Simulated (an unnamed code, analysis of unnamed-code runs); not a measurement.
# V_S (site 2) (0) in a 126-atom cell of SrAl2S4 (Cccm)

One charge state (0) of a vacancy in SrAl2S4 (Cccm), run in a cell of 126 host atoms with 1 S taken out.

Program: the unnamed code. Level of theory: plane-wave PAW DFT, PBEsol; relaxation and single points of a defect supercell. Results are calculated unless marked as measured.

## Step 1: The structure

The cell holds 125 atoms: 18 Sr, 36 Al and 71 S. Cell: a = 17.905 Å, b = 17.905 Å, c = 10.415 Å, α = 90.0°, β = 90.0°, γ = 120.6°. It derives from SrAl2S4 (space group Cccm). Nearest the centre at fractional (0.333, 0.500, 0.835): Al17 at 2.27 Å, Al60 at 2.27 Å, Sr58 at 3.11 Å, Sr16 at 3.11 Å, S68 at 3.44 Å, S27 at 3.45 Å, S82 at 3.45 Å, S21 at 3.75 Å.

Known beforehand: the electronic dielectric constant, (5.15, 4.65, 4.64), and the static one, (9.32, 8.46, 7.92), from a response run on this crystal (DFPT, PBEsol) at that run's own cell.

The cell's shortest repeat is 10.4 Å.

## Step 2: Relaxing the atoms, PBEsol

Random displacements of about 0.08 Å break the site symmetry at the start, so that the relaxation can reach a distorted minimum if there is one. Forces are taken at the zone centre alone.

q0.relax_smeared/input.yaml

```yaml
crystal:
  lattice:
    - [2.95854282, -5.18340855, 0.0]
    - [2.95854282, 5.18340855, 0.0]
    - [0.0, 0.0, 10.41477452]
  atoms:
    - { symbol: Sr, position: [0.5, 0.5, 0.25] }
    - { symbol: Sr, position: [0.5, 0.5, 0.75] }
    - { symbol: Al, position: [0.76278122, 0.23962736, 0.0] }
    - { symbol: Al, position: [0.23721878, 0.76037264, 0.0] }
    - { symbol: Al, position: [0.76037264, 0.23721878, 0.5] }
    - { symbol: Al, position: [0.23962736, 0.76278122, 0.5] }
    - { symbol: S, position: [0.35272769, 0.18213433, 0.0] }
    - { symbol: S, position: [0.64727231, 0.81786567, 0.0] }
    - { symbol: S, position: [0.81786567, 0.64727231, 0.5] }
    - { symbol: S, position: [0.18213433, 0.35272769, 0.5] }
    - { symbol: S, position: [0.5, 0.0, 0.33486192] }
    - { symbol: S, position: [0.0, 0.5, 0.16513808] }
    - { symbol: S, position: [0.5, 0.0, 0.66513808] }
    - { symbol: S, position: [0.0, 0.5, 0.83486192] }
  supercell: [3, 3, 1]
  defects: [{ vacancy: 69 }]
basis:
  ecutwfc: 420
  xc_grid: 2
hamiltonian:
  xc: pbesol
kpoints:
  mp_grid: { grid: [1, 1, 1] }
scf:
  occupations: { method: fermi_dirac, width: 0.01 }
  max_iter: 60
output:
  forces: true
  charged_corrections: { epsilon: [5.15, 4.65, 4.64], static_epsilon: [9.32, 8.46, 7.92] }
relax:
  f_tol: 0.01
  max_steps: 80
  random_displacement: { amplitude: 0.08, seed: 8 }
checkpoint:
  write: "../q0.relax_smeared.run"
  compress: false
  write_wavefunctions: true
  write_every: 100000
```

Started as:

```bash
$ dft run input.yaml --threads 4 --pin off --max-ram 7536MiB --backend cpu --events-out ev --progress --plain --runs-dir out
```

Numbers of over 12 decimals in the logs are rounded to 6 here.

Output:

```text
[... repeated set-up lines and file paths are left out, and long positions are rounded to six places ...]
Engine: dft, x86_64-unknown-linux-gnu
Pseudopotentials: kind: paw
Pseudopotential: Sr, paw, valence charge 10, recommended cutoff 420 eV (normal), Sr.paw
Pseudopotential: Al, paw, valence charge 3, recommended cutoff 420 eV (normal), Al.paw
Pseudopotential: S, paw, valence charge 6, recommended cutoff 420 eV (normal), S.paw
Functional definition: PBEsol
  exchange = pbesol_x
  correlation = pbesol_c
Crystal: 125 atoms, lattice volume = 2874.853 Å³
Basis set: ecut = 420 eV, 56257 PW (Γ), exchange–correlation on 240×240×144 points (8 copies of the dense FFT grid, shifted against one another)
Bands: 482, of which v1, the nominal top of the filled ones, is band 357 counted from 1 (356 counted from 0)
Symmetry: 1 space group operations
k-points: 1
Non-local potential: Sr, projectors of the file, l = 0: 3, l = 1: 2, l = 2: 2
Non-local potential: Al, projectors of the file, l = 0: 2, l = 1: 2, l = 2: 1
Non-local potential: S, projectors of the file, l = 0: 2, l = 1: 2, l = 2: 2
PAW form: soft (Blöchl's): semilocal exchange-correlation on the pseudo side does not see the compensation charge
PAW frozen core: Sr, regenerated for the run's functional, and the local potential with it (the file was generated under x = pbe(κ = 0.804, μ = 0.219515), c = pbe(β = 0.066725))
PAW frozen core: Al, regenerated for the run's functional, and the local potential with it (the file was generated under x = pbe(κ = 0.804, μ = 0.219515), c = pbe(β = 0.066725))
PAW frozen core: S, regenerated for the run's functional, and the local potential with it (the file was generated under x = pbe(κ = 0.804, μ = 0.219515), c = pbe(β = 0.066725))
PAW one-centre angular grid: Sr, 110 points (default); XC on 64 Gauss nodes
PAW one-centre angular grid: Al, 110 points (default); XC on 64 Gauss nodes
PAW one-centre angular grid: S, 110 points (default); XC on 64 Gauss nodes
Initial density: superposition of atomic densities (neutral atoms: chi_scale 0, normalization atom), corrected by the library's trained network
Initial wavefunctions: pseudopotential atomic-orbital guess
Functional: x = pbesol(κ = 0.804, μ = 0.123457), c = pbesol(β = 0.046)
SCF iter   1: F=—  HF=-144748.562660 eV  |F-HF|=—  |Δ(HF+E_count)|=         —  Δρ=3.42e-3  dr2=6.01e-1  ethr=1.77e-3  ⟨swp⟩=9.0  Hψ=2540  notcnv=0  defer=71
preconditioner: auto → Resta (q_TF=auto, 2.163 Å⁻¹)  ε∞=3.6  [insulator: Δε(μ)=2.108 eV  Ē_g=11.268 eV  σ=0.010 eV  W_gap=1.00  n_scr=498 (ndim 8)  ℏωp=18.0 eV  f_vac=0.036  D(μ)=0.00/eV (n_scr^D=0)  ε∞_Penn≈3.6]
SCF iter   2: F=—  HF=-144748.425759 eV  |F-HF|=—  |Δ(HF+E_count)|=   1.37e-1  Δρ=1.40e-3  dr2=9.00e-2  ethr=8.42e-5  ⟨swp⟩=3.0  Hψ=899  notcnv=0  defer=120
SCF iter   3: F=—  HF=-144748.415452 eV  |F-HF|=—  |Δ(HF+E_count)|=   1.03e-2  Δρ=4.00e-4  dr2=5.70e-3  ethr=1.26e-5  ⟨swp⟩=4.0  Hψ=585  notcnv=0  defer=120
SCF iter   4: F=—  HF=-144748.416255 eV  |F-HF|=—  |Δ(HF+E_count)|=   8.03e-4  Δρ=9.13e-5  dr2=4.55e-4  ethr=7.98e-7  ⟨swp⟩=2.0  Hψ=581  notcnv=0  defer=120
SCF iter   5: F=—  HF=-144748.417237 eV  |F-HF|=—  |Δ(HF+E_count)|=   9.82e-4  Δρ=3.03e-5  dr2=4.88e-5  ethr=6.37e-8  ⟨swp⟩=2.0  Hψ=819  notcnv=0  defer=120
SCF iter   6: F=—  HF=-144748.417263 eV  |F-HF|=—  |Δ(HF+E_count)|=   2.61e-5  Δρ=8.54e-6  dr2=5.19e-6  ethr=6.83e-9  ⟨swp⟩=2.0  Hψ=700  notcnv=0  defer=120
SCF iter   7: F=-144748.417268 eV  HF=-144748.417268 eV  |F-HF|=3.71e-7  |Δ(HF+E_count)|=   5.18e-6  Δρ=3.11e-6  dr2=6.72e-7  ethr=3.50e-10  ⟨swp⟩=5.0  Hψ=1540  notcnv=0
SCF 1 converged in 7 iterations: F = -144748.417268 eV  dr2 = 6.72e-7
  greatest PAW one-centre occupation: 0.986 electrons in one spin orbital (limit 2), on the Sr atom at site 43 (counted from 0), in its partial waves of l = 0
relax step   1: F+E_penalty+E_count = -144748.41726827 eV  Δ(F+E_penalty+E_count) = +0.000e0 eV  max|allowed force component| = 2.170e0 eV/Å  Δτ_max = 0.0000 Å  (7 SCF iters, dr2 threshold 2.50e-6 eV, accepted)
[... the SCF cycles and remarks between the steps are left out from here to the last step ...]
relax step   2: F+E_penalty+E_count = -144751.51097037 eV  Δ(F+E_penalty+E_count) = -3.094e0 eV  max|allowed force component| = 1.434e0 eV/Å  Δτ_max = 0.1948 Å  (7 SCF iters, dr2 threshold 1.00e-4 eV, accepted)
relax step   3: F+E_penalty+E_count = -144752.18056276 eV  Δ(F+E_penalty+E_count) = -6.696e-1 eV  max|allowed force component| = 1.478e-1 eV/Å  Δτ_max = 0.1013 Å  (6 SCF iters, dr2 threshold 1.00e-4 eV, accepted)
relax step   4: F+E_penalty+E_count = -144752.20101380 eV  Δ(F+E_penalty+E_count) = -2.045e-2 eV  max|allowed force component| = 2.036e-1 eV/Å  Δτ_max = 0.0613 Å  (6 SCF iters, dr2 threshold 1.37e-6 eV, accepted)
relax step   5: F+E_penalty+E_count = -144752.20673281 eV  Δ(F+E_penalty+E_count) = -5.719e-3 eV  max|allowed force component| = 2.948e-2 eV/Å  Δτ_max = 0.0255 Å  (5 SCF iters, dr2 threshold 2.59e-6 eV, accepted)
SCF iter   1: F=—  HF=-144752.206132 eV  |F-HF|=—  |Δ(HF+E_count)|=         —  Δρ=1.20e-4  dr2=5.54e-4  ethr=6.86e-7  ⟨swp⟩=5.0  Hψ=1195  notcnv=0  defer=119
SCF iter   2: F=—  HF=-144752.205970 eV  |F-HF|=—  |Δ(HF+E_count)|=   1.62e-4  Δρ=6.03e-5  dr2=1.11e-4  ethr=7.77e-8  ⟨swp⟩=2.0  Hψ=894  notcnv=0  defer=119
SCF iter   3: F=—  HF=-144752.205940 eV  |F-HF|=—  |Δ(HF+E_count)|=   2.96e-5  Δρ=1.22e-5  dr2=4.54e-6  ethr=1.56e-8  ⟨swp⟩=2.0  Hψ=702  notcnv=0  defer=119
SCF iter   4: F=—  HF=-144752.207229 eV  |F-HF|=—  |Δ(HF+E_count)|=   1.29e-3  Δρ=2.75e-6  dr2=4.31e-7  ethr=6.36e-10  ⟨swp⟩=2.0  Hψ=720  notcnv=0  defer=119
SCF iter   5: F=-144752.207229 eV  HF=-144752.207229 eV  |F-HF|=3.33e-8  |Δ(HF+E_count)|=   8.41e-8  Δρ=9.64e-7  dr2=4.31e-8  ethr=1.40e-11  ⟨swp⟩=5.0  Hψ=1538  notcnv=0
SCF 6 converged in 5 iterations: F = -144752.207229 eV  dr2 = 4.31e-8
relax step   6: F+E_penalty+E_count = -144752.20722898 eV  Δ(F+E_penalty+E_count) = -4.962e-4 eV  max|allowed force component| = 3.362e-3 eV/Å  Δτ_max = 0.0056 Å  (5 SCF iters, accepted)
NSCF: frozen V_eff on 1 k-points
the band table was solved once a step of the walk had ended and its energy, with any forces and stress, was formed, with the checks that follow a solve (2155 applications of the Hamiltonian). They found nothing against the state; [...]
SCF converged after 5 iterations
Free energy (F): -144752.207229 eV
Harris-Foulkes:  -144752.207229 eV  (|F-HF|=3.33e-8)
Internal energy: -144752.207229 eV  (E = F + TS)
E sigma→0 (E₀):  -144752.207229 eV
Fermi energy:    6.665656 eV
--- Per-component energies (eV) ---
  E_band       = -2244.506323
  E_kinetic    = 12904.655976
  E_local      = -23308.510477  (includes V_loc(G=0)·N_el)
  E_nonlocal   = 6050.189896
  E_hartree    = 6783.801831
  E_xc         = -11379.988764
  E_vxc        = -10221.523355  (∫ρ·V_xc dr)
  E_paw        = -105452.054329  (= ΣΔE_a)
  E_vpaw       = -1236.923374  (= ΣTr[D̂ρ^β])
  E_aug_tail   = 0.000001  (compensation charges beyond the density's cutoff)
  E_ewald      = -30357.807022
  E_core_change = 7.505659  (= ΣΔE_core)
  E_smearing   = -0.000000  (= −TS)
  E_closure    = -0.000000  (closes the sum)
  Σ components = -144752.207229   (vs F -144752.207229, Δ=0.00e0)
--- Forces (eV/Å), atoms counted from 1 ---
  atom   1  Sr    -0.00050843    -0.00000860     0.00060480
  atom   2  Sr     0.00079592     0.00019638    -0.00079180
  [... 13 atoms left out ...]
  atom  16  Sr     0.00096610    -0.00188951     0.00067951
  atom  17  Al    -0.00152455    -0.00000254    -0.00283841
  [... 1 atom left out ...]
  atom  19  Al     0.00128197    -0.00053164    -0.00067319
  [... 1 atom left out ...]
  atom  21  S     -0.00013221    -0.00071546     0.00090122
  [... 5 atoms left out ...]
  atom  27  S     -0.00106887     0.00102371    -0.00019549
  [... 30 atoms left out ...]
  atom  58  Sr    -0.00104550     0.00234272     0.00186899
  [... 1 atom left out ...]
  atom  60  Al     0.00336124    -0.00157746    -0.00335005
  [... 3 atoms left out ...]
  atom  64  S      0.00030380     0.00001248     0.00222414
  [... 3 atoms left out ...]
  atom  68  S     -0.00026122     0.00088955     0.00113487
  [... 13 atoms left out ...]
  atom  82  S     -0.00022967     0.00015438    -0.00005155
  [... 43 atoms left out ...]
  max |Σ_I F_I| component: 7.96e-5 eV/Å
--- Band table (eV) ---
  k-point 0: bands = ["-29.2213", "-29.2203", "-29.1390", "-29.1387", [... 474 left out ...] "10.6466", "10.7222", "10.7230", "10.7329"]
--- Relaxed structure (6 steps of the walk, 6 accepted, 0 SCFs on fresh bases) ---
  F+E_penalty+E_count = -144752.20722898 eV   max|allowed force component| = 3.362e-3 eV/Å
  atoms:
    - { symbol: Sr, position: [0.167996, 0.169151, 0.249146] }
    - { symbol: Sr, position: [0.167306, 0.167169, 0.751517] }
    [... 13 atoms left out ...]
    - { symbol: Sr, position: [0.160343, 0.497485, 0.750237] }
    - { symbol: Al, position: [0.263387, 0.422682, -0.006710] }
    [... 1 atom left out ...]
    - { symbol: Al, position: [0.252986, 0.412322, 0.502826] }
    [... 1 atom left out ...]
    - { symbol: S, position: [0.121897, 0.397708, -0.002874] }
    [... 5 atoms left out ...]
    - { symbol: S, position: [0.167198, 0.334463, 0.669328] }
    [... 30 atoms left out ...]
    - { symbol: Sr, position: [0.505354, 0.501355, 0.750122] }
    [... 1 atom left out ...]
    - { symbol: Al, position: [0.402170, 0.576163, -0.006750] }
    [... 3 atoms left out ...]
    - { symbol: S, position: [0.543657, 0.601097, -0.003019] }
    [... 3 atoms left out ...]
    - { symbol: S, position: [0.332823, 0.499418, 0.176586] }
    [... 13 atoms left out ...]
    - { symbol: S, position: [0.498490, 0.664361, 0.669287] }
    [... 43 atoms left out ...]
```

Run time: 86 s. Hardware: 4 threads of Intel Xeon 6975P-C (Granite Rapids), shared host; peak memory 4 GiB; 5.4 min of CPU time.

Step by step:

```tsv
step	energy less that of the first step (eV)	largest force component (eV/Å)
1	0.0000	2.1700
2	-3.0937	1.4338
3	-3.7633	0.1478
4	-3.7837	0.2036
5	-3.7895	0.0295
6	-3.7900	0.0034
```

The atoms that moved most (Å, from the sites as typed, ahead of the random displacement, the mean shift of all atoms taken out):

```tsv
atom	dx	dy	dz	length
Al60	-0.176	-0.005	-0.074	0.191
Al17	0.175	0.007	-0.074	0.190
S68	0.000	0.000	0.116	0.116
S8	0.093	0.016	-0.039	0.102
S76	-0.093	-0.016	-0.039	0.102
Sr58	0.069	-0.061	-0.002	0.092
Sr16	-0.069	0.060	-0.001	0.092
S64	-0.082	0.010	-0.035	0.090
```

The largest force component ends at 0.0034 eV/Å, within the tolerance of 0.01 eV/Å. The energy fell by 3.79 eV, counted from the randomly displaced start.

The atoms nearest to the centre after the run:

```tsv
atom	distance (Å)
Al60	2.095
Al17	2.108
Sr58	3.192
Sr16	3.199
S82	3.395
S27	3.411
S68	3.559
S64	3.657
S21	3.673
```

(Continued in part 2 of 2.)

[Logs are printed without paths, hosts, clocks, repeated set-up lines and the standing remarks that a program may print on its own settings, such as how far it seeks lower states.]

[Hosts, paths, dates, database ids (printed as entryN), source tags and the programs' standing remarks are cut or masked in the printed files.]

[A defect's name tells the site on which it was built; relaxed atoms can leave that site.]

[For some hosts the program warned that the k-mesh of the response run may be too coarse for force constants and the static dielectric constant; such warnings are not shown here.]
